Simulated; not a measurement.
# LaS (Fm-3m): phonons up a ladder of methods, part 2 of 2

Which level is worth its cost for the vibrations of LaS (Fm-3m)?

DFT PBEsol, scalar-relativistic, plane waves, PAW (the session's first sound run).

So far, highest optical mode at the zone centre (no LO-TO term) (cm⁻¹): step 4 (phonons at this level, cutoff 420 eV, level PBEsol, PAW) 268.

## Step 5: Relaxation at the next level, cutoff 420 eV, level LDA, PAW

LDA is the simplest rung. It overbinds, so a smaller cell is to be expected. The cell is relaxed at this level first, starting from the base cell; the level goes from PBEsol, PAW to LDA, PAW.

This step: DFT LDA, scalar-relativistic, plane waves, PAW.

input.yaml reads:

```yaml
crystal:
  lattice:
    - [0.0, 2.9024535628, 2.9024535628]
    - [2.9024535628, 0.0, 2.9024535628]
    - [2.9024535628, 2.9024535628, 0.0]
  atoms:
    - { symbol: La, position: [0.0, 0.0, 0.0] }
    - { symbol: S, position: [0.5, 0.5, 0.5] }
kpoints:
  mp_grid: { grid: [12, 12, 12] }
hamiltonian:
  xc: lda
scf:
  occupations: { method: methfessel_paxton, width: 0.2 }
output:
  forces: true
  stress: true
  eigenvalues: true
relax:
  adjacent_minimum: "off"
  f_tol: 0.001
  max_steps: 60
  cell: { stress_tol: 0.01 }
```

On the command line:

```sh
> dft run input.yaml --threads 4 --pin off --max-ram 16384MiB --backend cpu --events-out ev --progress --plain --runs-dir out
```

Numbers of over 12 decimals in the logs are rounded to 6 here.

Output:

```text
[...]
Crystal: 2 atoms, lattice volume = 48.902 Å³
Basis set: ecut = 420 eV, 941 PW (Γ)
Bands: 13, of which v1, the nominal top of the filled ones, is band 9 counted from 1 (8 counted from 0)
Symmetry: 48 space group operations
[...]
k-points: 72 of 1728
[...]
k-point 71: bands = [... 5 lower, 7.2615, 8.3903, 8.3903, 12.4822, 12.4822, 13.8495, 13.8495, 13.9144]
--- Relaxed structure (4 steps of the walk, 3 accepted, 1 SCFs on fresh bases) ---
[...]
cell:  # Å, volume = 47.9570 Å³
    - [0, 2.883637, 2.883637]
    - [2.883637, 0, 2.883637]
    - [2.883637, 2.883637, 0]
  atoms:
    - { symbol: La, position: [0, 0, 0] }
    - { symbol: S, position: [0.500000, 0.500000, 0.500000] }
[key lines of the parts left out:]
SCF converged after 5 iterations
Free energy (F): -6950.228915 eV
Fermi energy:    11.994499 eV
P = ⅓ Tr σ = 0.0019 GPa (0.019 kbar)
```

Wall time 4 s (4 threads of Arm Neoverse V2, shared host); peak memory 0.38 GiB.

Step by step:

| step | energy less that of the first step (eV) | largest force component (eV/Å) | pressure (GPa) | volume (Å³) |
| --- | --- | --- | --- | --- |
| 1 | 0.0000 | 0.0000 | -1.78 | 48.90 |
| 2 | 0.0065 | 0.0000 | 2.91 | 46.61 |
| 3 | -0.0054 | 0.0000 | -0.09 | 48.00 |
| 4 | -0.0054 | 0.0000 | 0.00 | 47.96 |
| 5* | -0.0053 | 0.0000 | 0.00 | 47.96 |

Relaxation steps marked * repeat the geometry before them on a plane-wave basis chosen anew for their cell, so energy and pressure can jump there. Relaxation step 2 was tried and not accepted.

Forces are held to the 48 operations that the run works with; a distortion that breaks them can't arise in this run.

| conventional cell, symmetrised | before | after | change |
| --- | --- | --- | --- |
| a (Å) | 5.805 | 5.767 | -0.6 % |
| b (Å) | 5.805 | 5.767 | -0.6 % |
| c (Å) | 5.805 | 5.767 | -0.6 % |
| volume (Å³/atom) | 24.45 | 23.98 | -1.9 % |

Final coordinates:

```cif
data_structure
_symmetry_space_group_name_H-M 'P 1'
_symmetry_Int_Tables_number 1
_cell_length_a 4.0781
_cell_length_b 4.0781
_cell_length_c 4.0781
_cell_angle_alpha 60.000
_cell_angle_beta 60.000
_cell_angle_gamma 60.000
_cell_volume 47.96
loop_
_atom_site_label
_atom_site_type_symbol
_atom_site_fract_x
_atom_site_fract_y
_atom_site_fract_z
_atom_site_occupancy
La1 La 0.00000 0.00000 0.00000 1
S2 S 0.50000 0.50000 0.50000 1
```

Numbers from this step:

```
pressure        : 0.001934 GPa
volume per atom : 23.98 Å³
```

The volume is 23.98 Å³/atom, -1.9 % against the base level.

## Step 6: Phonons at this level, cutoff 420 eV, level LDA, PAW

Phonons at this level's own cell.

input.yaml, the sections that differ from step 5:

```yaml
crystal:
  lattice:
    - [0.0, 2.8836373525, 2.8836373525]
    - [2.8836373525, 0.0, 2.8836373525]
    - [2.8836373525, 2.8836373525, 0.0]
  atoms:
    - { symbol: La, position: [0.0, 0.0, 0.0] }
    - { symbol: S, position: [0.5, 0.5, 0.5] }
output:
  eigenvalues: true
phonons:
  method: dfpt
# kpoints, hamiltonian, scf: as in step 5
# relax: removed
```

Output:

```text
[...]
Crystal: 2 atoms, lattice volume = 47.957 Å³
Basis set: ecut = 420 eV, 941 PW (Γ), exchange–correlation on 60×60×60 points (8 copies of the dense FFT grid, shifted against one another)
Bands: 13, of which v1, the nominal top of the filled ones, is band 9 counted from 1 (8 counted from 0)
Symmetry: 48 space group operations
k-points: 163 of 1728 (irreducible under 8 space group operations, time reversal used)
[...]
k-point 1: bands = [... 5 lower, 8.5592, 8.6553, 8.6553, 12.1429, 12.2909, 12.2909, 13.3974, 13.3974]
  k-point 2: bands = [... 5 lower, 7.9613, 8.2797, 8.2797, 12.1288, 12.5785, 12.5785, 13.6899, 13.6899]
  k-point 162: bands = [... 5 lower, 7.2615, 8.3903, 8.3903, 12.4822, 12.4822, 13.8495, 13.8495, 13.9144]
[...]
ASR residual: 1.961e-6 → 0.000e0 eV/Å²; symmetrization residual: 4.698e-8 eV/Å²
  ASR residual per site (eV/Å²): 1.96e-6 1.60e-7
  Γ frequencies (cm⁻¹): 0.00 0.00 0.00 275.58 275.58 275.58
[...]
[key lines of the parts left out:]
SCF converged after 9 iterations
Free energy (F): -6950.228917 eV
Fermi energy:    11.994499 eV
```

Elapsed: 7.8 s, on 4 threads; peak memory 0.65 GiB; 28 s of CPU time.

The highest optical mode at the zone centre (no LO-TO term) is 275.6 cm⁻¹, +7.3 cm⁻¹ against the base run, at a volume -1.9 % from the base.

## Step 7: Relaxation at the next level, cutoff 500 eV, level r2SCAN, PAW

The meta-GGA r2SCAN uses the kinetic energy density and often gives cells nearer experiment than a GGA. The cell is relaxed at this level first, starting from the base cell; the level goes from PBEsol, PAW to r2SCAN, PAW, with a cutoff of 500 eV.

This step: DFT r2SCAN, scalar-relativistic, plane waves, PAW.

input.yaml reads:

```yaml
crystal:
  lattice:
    - [0.0, 2.9024535628, 2.9024535628]
    - [2.9024535628, 0.0, 2.9024535628]
    - [2.9024535628, 2.9024535628, 0.0]
  atoms:
    - { symbol: La, position: [0.0, 0.0, 0.0] }
    - { symbol: S, position: [0.5, 0.5, 0.5] }
kpoints:
  mp_grid: { grid: [12, 12, 12] }
hamiltonian:
  xc: r2scan
scf:
  occupations: { method: methfessel_paxton, width: 0.2 }
output:
  forces: true
  stress: true
  eigenvalues: true
relax:
  adjacent_minimum: "off"
  f_tol: 0.001
  max_steps: 60
  cell: { stress_tol: 0.01 }
```

Output:

```text
[...]
Crystal: 2 atoms, lattice volume = 48.902 Å³
Basis set: ecut = 500 eV, 1243 PW (Γ), exchange–correlation on 120×120×120 points (64 copies of the dense FFT grid, shifted against one another)
Bands: 13, of which v1, the nominal top of the filled ones, is band 9 counted from 1 (8 counted from 0)
Symmetry: 48 space group operations
[...]
k-points: 72 of 1728
[...]
k-point 71: bands = [... 5 lower, 6.6272, 7.5678, 7.5678, 12.2377, 12.2377, 13.6270, 13.6270, 13.6758]
--- Relaxed structure (5 steps of the walk, 4 accepted, 1 SCFs on fresh bases) ---
[...]
cell:  # Å, volume = 51.0377 Å³
    - [0, 2.944109, 2.944109]
    - [2.944109, 0, 2.944109]
    - [2.944109, 2.944109, 0]
  atoms:
    - { symbol: La, position: [0, 0, 0] }
    - { symbol: S, position: [0.500000, 0.500000, 0.500000] }
[key lines of the parts left out:]
SCF converged after 6 iterations
Free energy (F): -7175.365195 eV
Fermi energy:    11.759255 eV
P = ⅓ Tr σ = 0.0002 GPa (0.002 kbar)
```

Wall time 11 s (4 threads); peak memory 0.56 GiB; 41 s of CPU time.

The steps of the relaxation:

| step | energy less that of the first step (eV) | largest force component (eV/Å) | pressure (GPa) | volume (Å³) |
| --- | --- | --- | --- | --- |
| 1 | 0.0000 | 0.0000 | 3.95 | 48.90 |
| 2 | 0.0240 | 0.0000 | -4.51 | 54.28 |
| 3 | -0.0246 | 0.0000 | -0.39 | 51.27 |
| 4 | -0.0249 | 0.0000 | -0.01 | 51.05 |
| 5 | -0.0249 | 0.0000 | 0.00 | 51.04 |
| 6* | -0.0254 | 0.0000 | 0.00 | 51.04 |

Relaxation steps marked * repeat the geometry before them on a plane-wave basis chosen anew for their cell, so energy and pressure can jump there. Relaxation step 2 was tried and not accepted.

Forces are held to the 48 operations that the run works with; a distortion that breaks them can't arise in this run.

| conventional cell, symmetrised | before | after | change |
| --- | --- | --- | --- |
| a (Å) | 5.805 | 5.888 | +1.4 % |
| b (Å) | 5.805 | 5.888 | +1.4 % |
| c (Å) | 5.805 | 5.888 | +1.4 % |
| volume (Å³/atom) | 24.45 | 25.52 | +4.4 % |

The relaxed structure:

```cif
data_structure
_symmetry_space_group_name_H-M 'P 1'
_symmetry_Int_Tables_number 1
_cell_length_a 4.1636
_cell_length_b 4.1636
_cell_length_c 4.1636
_cell_angle_alpha 60.000
_cell_angle_beta 60.000
_cell_angle_gamma 60.000
_cell_volume 51.04
loop_
_atom_site_label
_atom_site_type_symbol
_atom_site_fract_x
_atom_site_fract_y
_atom_site_fract_z
_atom_site_occupancy
La1 La 0.00000 0.00000 0.00000 1
S2 S 0.50000 0.50000 0.50000 1
```

This step gave:

```yaml
pressure: 1.86e-4 GPa
volume_per_atom: 25.52 Å³
```

The volume is 25.52 Å³/atom, +4.4 % against the base level.

## Step 8: Phonons at this level, cutoff 500 eV, level r2SCAN, PAW

Phonons at this level's own cell.

input.yaml, the sections that differ from step 7:

```yaml
crystal:
  lattice:
    - [0.0, 2.9441085076, 2.9441085076]
    - [2.9441085076, 0.0, 2.9441085076]
    - [2.9441085076, 2.9441085076, 0.0]
  atoms:
    - { symbol: La, position: [0.0, 0.0, 0.0] }
    - { symbol: S, position: [0.5, 0.5, 0.5] }
output:
  eigenvalues: true
phonons:
  method: dfpt
# kpoints, hamiltonian, scf: as in step 7
# relax: removed
```

Output:

```text
[...]
Crystal: 2 atoms, lattice volume = 51.038 Å³
Basis set: ecut = 500 eV, 1291 PW (Γ), exchange–correlation on 160×160×160 points (125 copies of the dense FFT grid, shifted against one another)
Bands: 13, of which v1, the nominal top of the filled ones, is band 9 counted from 1 (8 counted from 0)
Symmetry: 48 space group operations
k-points: 163 of 1728 (irreducible under 8 space group operations, time reversal used)
[...]
k-point 2: bands = [... 5 lower, 7.2941, 7.5863, 7.5863, 11.9008, 12.3200, 12.3200, 13.4198, 13.4198, ... 4 higher]
  k-point 162: bands = [... 5 lower, 6.6272, 7.5678, 7.5678, 12.2377, 12.2377, 13.6270, 13.6270, 13.6758, ... 4 higher]
[...]
ASR residual: 3.767e-4 → 0.000e0 eV/Å²; symmetrization residual: 1.495e-6 eV/Å²
  ASR residual per site (eV/Å²): 4.29e-5 3.77e-4
  Γ frequencies (cm⁻¹): 0.00 0.00 0.00 258.36 258.36 258.36
[...]
[key lines of the parts left out:]
SCF converged after 8 iterations
Free energy (F): -7175.365197 eV
Fermi energy:    11.759254 eV
```

It took 26 s on 4 threads; peak memory 1.6 GiB; 1.7 min of CPU time.

The highest optical mode at the zone centre (no LO-TO term) is 258.4 cm⁻¹, -9.9 cm⁻¹ against the base run, at a volume +4.4 % from the base.

## Step 9: Comparing the runs

Times are for 4 threads of Arm Neoverse V2, shared host. Results by setting:

| no. | level | highest optical mode at the zone centre (no LO-TO term) (cm⁻¹) | volume per atom (Å³) | time | memory (GiB) |
| --- | --- | --- | --- | --- | --- |
| 1 | PBEsol, PAW | 268.3 | 24.45 | 8.5 s | 0.69 |
| 2 | LDA, PAW | 275.6 | 23.98 | 7.8 s | 0.65 |
| 3 | r2SCAN, PAW | 258.4 | 25.52 | 26 s | 1.6 |

## Step 10: The ladder

All rungs together, with their cost.

Cost is the CPU time of the rung's last relaxation and its phonon run. Ladder, by row:

| level | volume (Å³/atom) | gap on mesh (eV) | highest optical mode at Γ (cm⁻¹) | lowest solved mode, acoustic zeros apart (cm⁻¹) | highest frequency (cm⁻¹) | zero-point energy (eV/cell) | mean ε∞ | core-minutes |
| --- | --- | --- | --- | --- | --- | --- | --- | --- |
| PBEsol, PAW | 24.45 | 0 | 268.3 | 268.3 | – | – | – | 0.7 |
| LDA, PAW | 23.98 | 0 | 275.6 | 275.6 | – | – | – | 0.7 |
| r2SCAN, PAW | 25.52 | 0 | 258.4 | 258.4 | – | – | – | 2.4 |

## Step 11: Outcome

| Quantity | Value |
| --- | --- |
| highest optical mode at the zone centre (no LO-TO term), PBEsol, PAW | 268 cm⁻¹ |
| highest optical mode at the zone centre (no LO-TO term), LDA, PAW | 276 cm⁻¹ |
| highest optical mode at the zone centre (no LO-TO term), r2SCAN, PAW | 258 cm⁻¹ |

**Reading.** No cheaper rung comes within 2 % of the dearest one (r2SCAN, PAW, 258 cm⁻¹) in this frequency. Cost alone does not say which rung is right; that takes a measurement or a higher method. Across the rungs the highest optical mode at the zone centre (no LO-TO term) spans 258 cm⁻¹ (r2SCAN, PAW) to 276 cm⁻¹ (LDA, PAW), a spread of 6.4 % of the base value, while the cell spans 23.98 (LDA, PAW) to 25.52 Å³/atom (r2SCAN, PAW). Rung by rung, a larger cell goes with a softer mode, which suggests that volume drives much of the spread. The phonon runs cost from 28 s (LDA, PAW) to 1.7 min (r2SCAN, PAW) of CPU time. With no gap, or one that is small against the smearing, the frequencies hang on the k mesh and the smearing, most of all near Kohn anomalies. The phonon runs are without spin polarisation, although the cell has an odd electron count. Spin-orbit coupling is left out, which can matter for the heavy elements here. These are harmonic frequencies at zero temperature: anharmonic shifts, linewidths and thermal expansion are left out.

[Logs are printed without paths, hosts, clocks, repeated set-up lines and the standing remarks that a program may print on its own settings, such as how far it seeks lower states.]

[Hosts, paths, dates, database ids (printed as entryN), source tags and the programs' standing remarks are cut or masked in the printed files.]
